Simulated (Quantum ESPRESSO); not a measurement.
# The states of the two spins in Al2CoO4, part 2 of 2

Aim: the densities of states of Al2CoO4 in the lowest state of several starts.

Quantum ESPRESSO 7.5; PBE with U = 3.5 eV on Co d (ortho-atomic projectors); plane waves with GBRV 1.5 PBE potentials, no spin-orbit coupling.

So far, absolute magnetization (μB): step 2 (the magnetic state) 5.97.

## Step 3: Projected density of states

Level of this step: PBE with U = 3.5 eV on Co d (ortho-atomic projectors); plane waves with GBRV 1.5 PBE potentials, no spin-orbit coupling, projections on orthogonalised atomic orbitals (Quantum ESPRESSO).

projwfc.in reads:

```
&PROJWFC
  prefix = 'pwscf'
  outdir = './tmp'
  filpdos = 'pdos'
  ngauss = 0
  degauss = 0.01
  DeltaE = 0.05
  Emin = 1.84
  Emax = 15.84
/
```

On the command line:

```
$ OMP_NUM_THREADS=1 mpirun -n 2 projwfc.x -nk 2 -in projwfc.in > projwfc.out
```

Output:

```text
[banner, memory and clock lines left out]
Program PROJWFC v.7.5 starts

     [... lines left out ...]
     IMPORTANT: XC functional enforced from input :
     Exchange-correlation= PBE
                           (   1   4   3   4   0   0   0)
     Any further DFT definition will be discarded
     Please, verify this is what you really want

     G-vector sticks info

     Check: negative core charge=   -0.000013

     Gaussian broadening (read from input): ngauss,degauss=   0    0.010000

     Calling projwave ....

  Problem Sizes
  natomwfc =           74
  nbnd     =           67
  nkstot   =           32
  npwx     =         3839
  nkb      =          176

     Atomic states used for projection
     (read from pseudopotential files):

     state #   1: atom   1 (Al ), wfc  1 (l=0 m= 1)
     state #   2: atom   1 (Al ), wfc  2 (l=1 m= 1)
     state #   3: atom   1 (Al ), wfc  2 (l=1 m= 2)
     state #   4: atom   1 (Al ), wfc  2 (l=1 m= 3)
     state #   5: atom   2 (Al ), wfc  1 (l=0 m= 1)
     state #   6: atom   2 (Al ), wfc  2 (l=1 m= 1)
     state #   7: atom   2 (Al ), wfc  2 (l=1 m= 2)
     state #   8: atom   2 (Al ), wfc  2 (l=1 m= 3)
     state #   9: atom   3 (Al ), wfc  1 (l=0 m= 1)
     state #  10: atom   3 (Al ), wfc  2 (l=1 m= 1)
     state #  11: atom   3 (Al ), wfc  2 (l=1 m= 2)
     state #  12: atom   3 (Al ), wfc  2 (l=1 m= 3)
     state #  13: atom   4 (Al ), wfc  1 (l=0 m= 1)
     state #  14: atom   4 (Al ), wfc  2 (l=1 m= 1)
     state #  15: atom   4 (Al ), wfc  2 (l=1 m= 2)
     state #  16: atom   4 (Al ), wfc  2 (l=1 m= 3)
     state #  17: atom   5 (Co1), wfc  1 (l=0 m= 1)
     state #  18: atom   5 (Co1), wfc  2 (l=1 m= 1)
     state #  19: atom   5 (Co1), wfc  2 (l=1 m= 2)
     state #  20: atom   5 (Co1), wfc  2 (l=1 m= 3)
     state #  21: atom   5 (Co1), wfc  3 (l=2 m= 1)
     state #  22: atom   5 (Co1), wfc  3 (l=2 m= 2)
     state #  23: atom   5 (Co1), wfc  3 (l=2 m= 3)
     state #  24: atom   5 (Co1), wfc  3 (l=2 m= 4)
     state #  25: atom   5 (Co1), wfc  3 (l=2 m= 5)
     state #  26: atom   5 (Co1), wfc  4 (l=0 m= 1)
     state #  27: atom   5 (Co1), wfc  5 (l=1 m= 1)
     state #  28: atom   5 (Co1), wfc  5 (l=1 m= 2)
     state #  29: atom   5 (Co1), wfc  5 (l=1 m= 3)
     state #  30: atom   6 (Co2), wfc  1 (l=0 m= 1)
     state #  31: atom   6 (Co2), wfc  2 (l=1 m= 1)
     state #  32: atom   6 (Co2), wfc  2 (l=1 m= 2)
     state #  33: atom   6 (Co2), wfc  2 (l=1 m= 3)
     state #  34: atom   6 (Co2), wfc  3 (l=2 m= 1)
     state #  35: atom   6 (Co2), wfc  3 (l=2 m= 2)
     state #  36: atom   6 (Co2), wfc  3 (l=2 m= 3)
     state #  37: atom   6 (Co2), wfc  3 (l=2 m= 4)
     state #  38: atom   6 (Co2), wfc  3 (l=2 m= 5)
     state #  39: atom   6 (Co2), wfc  4 (l=0 m= 1)
     state #  40: atom   6 (Co2), wfc  5 (l=1 m= 1)
     state #  41: atom   6 (Co2), wfc  5 (l=1 m= 2)
     state #  42: atom   6 (Co2), wfc  5 (l=1 m= 3)
     state #  43: atom   7 (O  ), wfc  1 (l=0 m= 1)
     state #  44: atom   7 (O  ), wfc  2 (l=1 m= 1)
     state #  45: atom   7 (O  ), wfc  2 (l=1 m= 2)
     state #  46: atom   7 (O  ), wfc  2 (l=1 m= 3)
     state #  47: atom   8 (O  ), wfc  1 (l=0 m= 1)
     state #  48: atom   8 (O  ), wfc  2 (l=1 m= 1)
     state #  49: atom   8 (O  ), wfc  2 (l=1 m= 2)
     state #  50: atom   8 (O  ), wfc  2 (l=1 m= 3)
     state #  51: atom   9 (O  ), wfc  1 (l=0 m= 1)
     state #  52: atom   9 (O  ), wfc  2 (l=1 m= 1)
     state #  53: atom   9 (O  ), wfc  2 (l=1 m= 2)
     state #  54: atom   9 (O  ), wfc  2 (l=1 m= 3)
     state #  55: atom  10 (O  ), wfc  1 (l=0 m= 1)
     state #  56: atom  10 (O  ), wfc  2 (l=1 m= 1)
     state #  57: atom  10 (O  ), wfc  2 (l=1 m= 2)
     state #  58: atom  10 (O  ), wfc  2 (l=1 m= 3)
     state #  59: atom  11 (O  ), wfc  1 (l=0 m= 1)
     state #  60: atom  11 (O  ), wfc  2 (l=1 m= 1)
     state #  61: atom  11 (O  ), wfc  2 (l=1 m= 2)
     state #  62: atom  11 (O  ), wfc  2 (l=1 m= 3)
     state #  63: atom  12 (O  ), wfc  1 (l=0 m= 1)
     state #  64: atom  12 (O  ), wfc  2 (l=1 m= 1)
     state #  65: atom  12 (O  ), wfc  2 (l=1 m= 2)
     state #  66: atom  12 (O  ), wfc  2 (l=1 m= 3)
     state #  67: atom  13 (O  ), wfc  1 (l=0 m= 1)
     state #  68: atom  13 (O  ), wfc  2 (l=1 m= 1)
     state #  69: atom  13 (O  ), wfc  2 (l=1 m= 2)
     state #  70: atom  13 (O  ), wfc  2 (l=1 m= 3)
     state #  71: atom  14 (O  ), wfc  1 (l=0 m= 1)
     state #  72: atom  14 (O  ), wfc  2 (l=1 m= 1)
     state #  73: atom  14 (O  ), wfc  2 (l=1 m= 2)
     state #  74: atom  14 (O  ), wfc  2 (l=1 m= 3)

 [... projections of the bands left out ...]

Lowdin Charges:

     Atom #   1: total charge =   1.7248, s =  0.4813, p =  1.2436, d =  0.0000,
                 spin up      =   0.8624, s =  0.2406,
                 spin up      =   0.8624, p =  0.6218, pz=  0.2073, px=  0.2073, py=  0.2073,
                 spin up      =   0.8624, d =  0.0000, dz2=  0.0000, dxz=  0.0000, dyz=  0.0000, dx2-y2=  0.0000, dxy=  0.0000,
                 spin down    =   0.8624, s =  0.2406,
                 spin down    =   0.8624, p =  0.6218, pz=  0.2073, px=  0.2073, py=  0.2073,
                 spin down    =   0.8624, d =  0.0000, dz2=  0.0000, dxz=  0.0000, dyz=  0.0000, dx2-y2=  0.0000, dxy=  0.0000,
                 polarization =   0.0000, s =  0.0000, p =  0.0000, d =  0.0000,
     Atom #   2: total charge =   1.7248, s =  0.4813, p =  1.2436, d =  0.0000,
                 spin up      =   0.8624, s =  0.2406,
                 spin up      =   0.8624, p =  0.6218, pz=  0.2073, px=  0.2073, py=  0.2073,
                 spin up      =   0.8624, d =  0.0000, dz2=  0.0000, dxz=  0.0000, dyz=  0.0000, dx2-y2=  0.0000, dxy=  0.0000,
                 spin down    =   0.8624, s =  0.2406,
                 spin down    =   0.8624, p =  0.6218, pz=  0.2073, px=  0.2073, py=  0.2073,
                 spin down    =   0.8624, d =  0.0000, dz2=  0.0000, dxz=  0.0000, dyz=  0.0000, dx2-y2=  0.0000, dxy=  0.0000,
                 polarization =   0.0000, s =  0.0000, p =  0.0000, d =  0.0000,
     Atom #   3: total charge =   1.7248, s =  0.4813, p =  1.2436, d =  0.0000,
                 spin up      =   0.8624, s =  0.2406,
                 spin up      =   0.8624, p =  0.6218, pz=  0.2073, px=  0.2073, py=  0.2073,
                 spin up      =   0.8624, d =  0.0000, dz2=  0.0000, dxz=  0.0000, dyz=  0.0000, dx2-y2=  0.0000, dxy=  0.0000,
                 spin down    =   0.8624, s =  0.2406,
                 spin down    =   0.8624, p =  0.6218, pz=  0.2073, px=  0.2073, py=  0.2073,
                 spin down    =   0.8624, d =  0.0000, dz2=  0.0000, dxz=  0.0000, dyz=  0.0000, dx2-y2=  0.0000, dxy=  0.0000,
                 polarization =   0.0000, s =  0.0000, p =  0.0000, d =  0.0000,
     Atom #   4: total charge =   1.7248, s =  0.4813, p =  1.2436, d =  0.0000,
                 spin up      =   0.8624, s =  0.2406,
                 spin up      =   0.8624, p =  0.6218, pz=  0.2073, px=  0.2073, py=  0.2073,
                 spin up      =   0.8624, d =  0.0000, dz2=  0.0000, dxz=  0.0000, dyz=  0.0000, dx2-y2=  0.0000, dxy=  0.0000,
                 spin down    =   0.8624, s =  0.2406,
                 spin down    =   0.8624, p =  0.6218, pz=  0.2073, px=  0.2073, py=  0.2073,
                 spin down    =   0.8624, d =  0.0000, dz2=  0.0000, dxz=  0.0000, dyz=  0.0000, dx2-y2=  0.0000, dxy=  0.0000,
                 polarization =   0.0000, s =  0.0000, p =  0.0000, d =  0.0000,
     Atom #   5: total charge =  16.5732, s =  2.3982, p =  6.9236, d =  7.2514,
                 spin up      =   9.6717, s =  1.2086,
                 spin up      =   9.6717, p =  3.5074, pz=  1.1691, px=  1.1691, py=  1.1691,
                 spin up      =   9.6717, d =  4.9557, dz2=  0.9970, dxz=  0.9872, dyz=  0.9872, dx2-y2=  0.9970, dxy=  0.9872,
                 spin down    =   6.9015, s =  1.1896,
                 spin down    =   6.9015, p =  3.4162, pz=  1.1387, px=  1.1387, py=  1.1387,
                 spin down    =   6.9015, d =  2.2957, dz2=  0.9917, dxz=  0.1041, dyz=  0.1041, dx2-y2=  0.9917, dxy=  0.1041,
                 polarization =   2.7703, s =  0.0191, p =  0.0911, d =  2.6601,
     Atom #   6: total charge =  16.5732, s =  2.3982, p =  6.9236, d =  7.2514,
                 spin up      =   6.9015, s =  1.1896,
                 spin up      =   6.9015, p =  3.4162, pz=  1.1387, px=  1.1387, py=  1.1387,
                 spin up      =   6.9015, d =  2.2957, dz2=  0.9917, dxz=  0.1041, dyz=  0.1041, dx2-y2=  0.9917, dxy=  0.1041,
                 spin down    =   9.6717, s =  1.2086,
                 spin down    =   9.6717, p =  3.5074, pz=  1.1691, px=  1.1691, py=  1.1691,
                 spin down    =   9.6717, d =  4.9557, dz2=  0.9970, dxz=  0.9872, dyz=  0.9872, dx2-y2=  0.9970, dxy=  0.9872,
                 polarization =  -2.7703, s = -0.0191, p = -0.0911, d = -2.6601,
     Atom #   7: total charge =   6.6911, s =  1.6023, p =  5.0887, d =  0.0000,
                 spin up      =   3.3192, s =  0.7989,
                 spin up      =   3.3192, p =  2.5203, pz=  0.8401, px=  0.8401, py=  0.8401,
                 spin up      =   3.3192, d =  0.0000, dz2=  0.0000, dxz=  0.0000, dyz=  0.0000, dx2-y2=  0.0000, dxy=  0.0000,
                 spin down    =   3.3719, s =  0.8034,
                 spin down    =   3.3719, p =  2.5684, pz=  0.8561, px=  0.8561, py=  0.8561,
                 spin down    =   3.3719, d =  0.0000, dz2=  0.0000, dxz=  0.0000, dyz=  0.0000, dx2-y2=  0.0000, dxy=  0.0000,
                 polarization =  -0.0526, s = -0.0045, p = -0.0481, d =  0.0000,
     Atom #   8: total charge =   6.6911, s =  1.6023, p =  5.0887, d =  0.0000,
                 spin up      =   3.3719, s =  0.8034,
                 spin up      =   3.3719, p =  2.5684, pz=  0.8561, px=  0.8561, py=  0.8561,
                 spin up      =   3.3719, d =  0.0000, dz2=  0.0000, dxz=  0.0000, dyz=  0.0000, dx2-y2=  0.0000, dxy=  0.0000,
                 spin down    =   3.3192, s =  0.7989,
                 spin down    =   3.3192, p =  2.5203, pz=  0.8401, px=  0.8401, py=  0.8401,
                 spin down    =   3.3192, d =  0.0000, dz2=  0.0000, dxz=  0.0000, dyz=  0.0000, dx2-y2=  0.0000, dxy=  0.0000,
                 polarization =   0.0526, s =  0.0045, p =  0.0481, d =  0.0000,
     Atom #   9: total charge =   6.6911, s =  1.6023, p =  5.0887, d =  0.0000,
                 spin up      =   3.3192, s =  0.7989,
                 spin up      =   3.3192, p =  2.5203, pz=  0.8401, px=  0.8401, py=  0.8401,
                 spin up      =   3.3192, d =  0.0000, dz2=  0.0000, dxz=  0.0000, dyz=  0.0000, dx2-y2=  0.0000, dxy=  0.0000,
                 spin down    =   3.3719, s =  0.8034,
                 spin down    =   3.3719, p =  2.5684, pz=  0.8561, px=  0.8561, py=  0.8561,
                 spin down    =   3.3719, d =  0.0000, dz2=  0.0000, dxz=  0.0000, dyz=  0.0000, dx2-y2=  0.0000, dxy=  0.0000,
                 polarization =  -0.0526, s = -0.0045, p = -0.0481, d =  0.0000,
     Atom #  10: total charge =   6.6911, s =  1.6023, p =  5.0887, d =  0.0000,
                 spin up      =   3.3192, s =  0.7989,
```

The job ended after 3.2 s (2 MPI ranks of Arm Neoverse V2, shared host; peak memory 0.18 GiB).

The density of states has structure finer than the step of the table below, so its rows give means over 0.5 eV, whole bins alone (the curve runs from -9.00 to 5.05 eV). Peaks (eV: height): up = down -6.55: 8.03, -4.05: 9.96, -2.35: 6.04, 1.85: 7.9; Al1 p up = Al1 p down -7.50: 0.134, -6.50: 0.102, -5.10: 0.0749, -4.55: 0.0639; Co5 d up -6.60: 2.98, -5.10: 1.29, -4.15: 1.61, -2.55: 1.25; Co5 d down -2.25: 3.72, 1.85: 6.5; Co6 d up -2.25: 3.72, 1.85: 6.5.

Gaussian broadening of 0.136 eV on the SCF mesh. The density of states by energy, zero at the Fermi level; means over each step; 7 of 8 lines; values in states/eV/cell:

```
energy (eV)  up = down  Al1 p up = Al1 p down  Co5 d up  Co5 d down  Co6 d up  Co6 d down  O7 p up
       -8.5       3.94                 0.0325     0.430      0.0218    0.0218       0.430    0.199
       -8.0       5.32                 0.0865     0.326      0.0863    0.0863       0.326    0.535
       -7.5       3.76                  0.115     0.386      0.0563    0.0563       0.386    0.289
       -7.0       2.27                 0.0496     0.289      0.0511    0.0511       0.289    0.233
       -6.5       5.59                 0.0785      1.71      0.0624    0.0624        1.71    0.320
       -6.0       3.30                 0.0519     0.710      0.0408    0.0408       0.710    0.229
       -5.5       5.17                 0.0602     0.997       0.149     0.149       0.997    0.501
       -5.0       4.75                 0.0588     0.866       0.175     0.175       0.866    0.421
       -4.5       6.09                 0.0511     0.466       0.403     0.403       0.466    0.814
       -4.0       8.69                 0.0341      1.22       0.377     0.377        1.22     1.05
       -3.5       3.96                 0.0222      1.04      0.0562    0.0562        1.04    0.169
       -3.0       1.64                0.00504     0.484      0.0210    0.0210       0.484   0.0219
       -2.5       5.11                0.00823     0.878        1.50      1.50       0.878   0.0990
       -2.0       2.23                0.00498    0.0290        1.55      1.55      0.0290    0.124
       -1.5    0.00172                      0         0     0.00119   0.00119           0   1.3e-4
       -1.0          0                      0         0           0         0           0        0
       -0.5          0                      0         0           0         0           0        0
        0.0          0                      0         0           0         0           0        0
        0.5          0                      0         0           0         0           0        0
        1.0     4.2e-4                 2.3e-7         0      3.6e-4    3.6e-4           0        0
        1.5       2.56                0.00572   0.00326        2.16      2.16     0.00327   0.0342
        2.0       3.45                0.00401   0.00702        2.84      2.84     0.00702   0.0707
        2.5      0.125                0.00230         0      4.7e-4    4.7e-4           0  0.00109
        3.0      0.131                0.00433    5.5e-6      9.1e-4    9.1e-4      5.5e-6  0.00177
        3.5      0.286                 0.0109    8.5e-5     0.00229   0.00230      8.5e-5  0.00438
        4.0      0.486                 0.0242    4.2e-4     0.00784   0.00784      4.2e-4  0.00922
        4.5      0.532                 0.0281    6.7e-4      0.0108    0.0108      6.7e-4   0.0105
```

## Step 4: What came out

```
state                      : antiferromagnetic
largest moment in a sphere : 2.47 μB
```

In words: The most distinct maxima of the density of states (up = down) lie at -6.55, -5.45, -4.05, -2.35 and 1.85 eV, the highest at -4.05 eV. These are Kohn–Sham states without spin–orbit coupling, on the mesh of the self-consistent run. The moments are opposed on like sites, so the totals of the two spins are equal and the projections on single atoms show the splitting.

[Logs and program files are shortened in this print: banners, set-up blocks, solver, clock and traceback lines can be left out without a mark of their own.]

[Logs are printed without paths, hosts, clocks, repeated set-up lines and the standing remarks that a program may print on its own settings, such as how far it seeks lower states.]

[Hosts, paths, dates, database ids (printed as entryN), source tags and the programs' standing remarks are cut or masked in the printed files.]

[Where a cell is said to come from a database of computed structures, the database is the Materials Project.]
